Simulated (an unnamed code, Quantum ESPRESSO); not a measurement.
## CdTe: vibrational entropy S against temperature, fitted and tested on a withheld row

The database entry behind the starting cell differs from later determinations by our own check (an axis about 1.1 % short against later determinations), so it need not match the best structure at ambient conditions.

System: CdTe, 1 Cd and 1 Te in the cell, space group F-43m. Cell as run: a = 4.533, b = 4.533, c = 4.533 Å, angles 60.0, 60.0, 60.0°, 2 atoms.

Method: DFT LDA, scalar-relativistic, plane waves, JTH PAW pseudopotentials (Quantum ESPRESSO 7.5). Settings shared by all rows: cutoff 40 Ry, 6×6×6 k-mesh, fixed occupations, 2×2×2 q-mesh, acoustic sum rule “simple”, DOS mesh 12×12×12. QE JTH and the unnamed code, PseudoDojo differ by 1.6 cm⁻¹ in the root mean square and by 2.2 cm⁻¹ at most, 1.4 % of the highest mode compared (acoustic modes at Γ left out; ph.x's values are those before the sum rule); the two use different potentials, and the cell was not relaxed for the second set. These are harmonic frequencies at zero temperature: anharmonic shifts and linewidths and thermal expansion are left out. Spin-orbit coupling is left out, which can matter for the heavy elements here.

Harmonic thermodynamic functions per atom, summed over the density of states scaled to three modes an atom; melting is ignored.

The table, with one value held back:

| temperature (K) | vibrational entropy S (J/mol-atom/K) |
| --- | --- |
| 0 | 0.00 |
| 50 | 10.43 |
| 100 | 21.97 |
| 200 | 37.29 |
| 300 | 47.01 |
| 400 | 54.04 |
| 500 | ? |
| 600 | 64.05 |
| 700 | 67.88 |
| 800 | 71.19 |
| 900 | 74.12 |
| 1000 | 76.74 |

Q: Fit the rows given and predict the vibrational entropy S at temperature = 500 K.

**Law.** At high temperature the harmonic entropy is S = 3R [ln(T/θ₀) + 1] + b/T², with kθ₀ the geometric mean of ħω, so S − 3R ln T is a straight line in 1/T² (3R = 24.943 J/(mol K), T in K). Only rows from 300 K up are used. In symbols, S − 3R ln T = c0 + c1 (10⁴/T²), with vibrational entropy S in J/mol-atom/K.

**Fit.** Least squares on 7 rows: the means are 0.0371096 for 10⁴/T² and -95.4816 for S − 3R ln T; the sums about the means are Sxx = 0.00829651 and Sxy = 0.0245974. So c1 = Sxy/Sxx = 2.9648 and c0 = -95.4816 − c1 × 0.0371096 = -95.5916.

| temperature (K) | 10⁴/T² | S − 3R ln T | computed | fit | computed − fit |
| --- | --- | --- | --- | --- | --- |
| 300 | 0.11111 | -95.2617 | 47.01 | 47.010 | 0.000 |
| 400 | 0.0625 | -95.4075 | 54.04 | 54.041 | -0.001 |
| 600 | 0.027778 | -95.5112 | 64.05 | 64.052 | -0.002 |
| 700 | 0.020408 | -95.5262 | 67.88 | 67.875 | 0.005 |
| 800 | 0.015625 | -95.5469 | 71.19 | 71.192 | -0.002 |
| 900 | 0.012346 | -95.5549 | 74.12 | 74.120 | 0.000 |
| 1000 | 0.01 | -95.5629 | 76.74 | 76.741 | -0.001 |

The intercept is 3R (1 − ln θ₀), so θ₀ = exp(1 − c0/3R) = 126 K, or 87.2 cm⁻¹.

**Prediction.** At temperature = 500 K, 10⁴/T² = 0.04, the fit gives S − 3R ln T = -95.4730, so the law predicts 59.540 J/mol-atom/K. The computed value is 59.54 J/mol-atom/K, within one unit of its last digit of the prediction. The row lies between fitted rows, so this is an interpolation.

Measured cost of this study's runs, whether or not they are used above (LDA, CdTe, 2 atoms, k-mesh 6×6×6, cutoff 40 Ry), on shared hosts:

| program | run | q-mesh | hardware | wall time |
| --- | --- | --- | --- | --- |
| Quantum ESPRESSO's pw.x | SCF | – | 4 MPI ranks of Arm Neoverse V1 | 5.5 s |
| Quantum ESPRESSO's ph.x | phonons by linear response | 2×2×2 | 4 MPI ranks of Arm Neoverse V1 | 3.9 min |
| Quantum ESPRESSO's matdyn.x | phonon density of states | 2×2×2 | 1 thread of Arm Neoverse V1 | 2.7 s |

Each time is that of one step. Some steps read the files of earlier runs, which need not all be listed here.

[Hosts, paths, dates, database ids (printed as entryN), source tags and the programs' standing remarks are cut or masked in the printed files.]
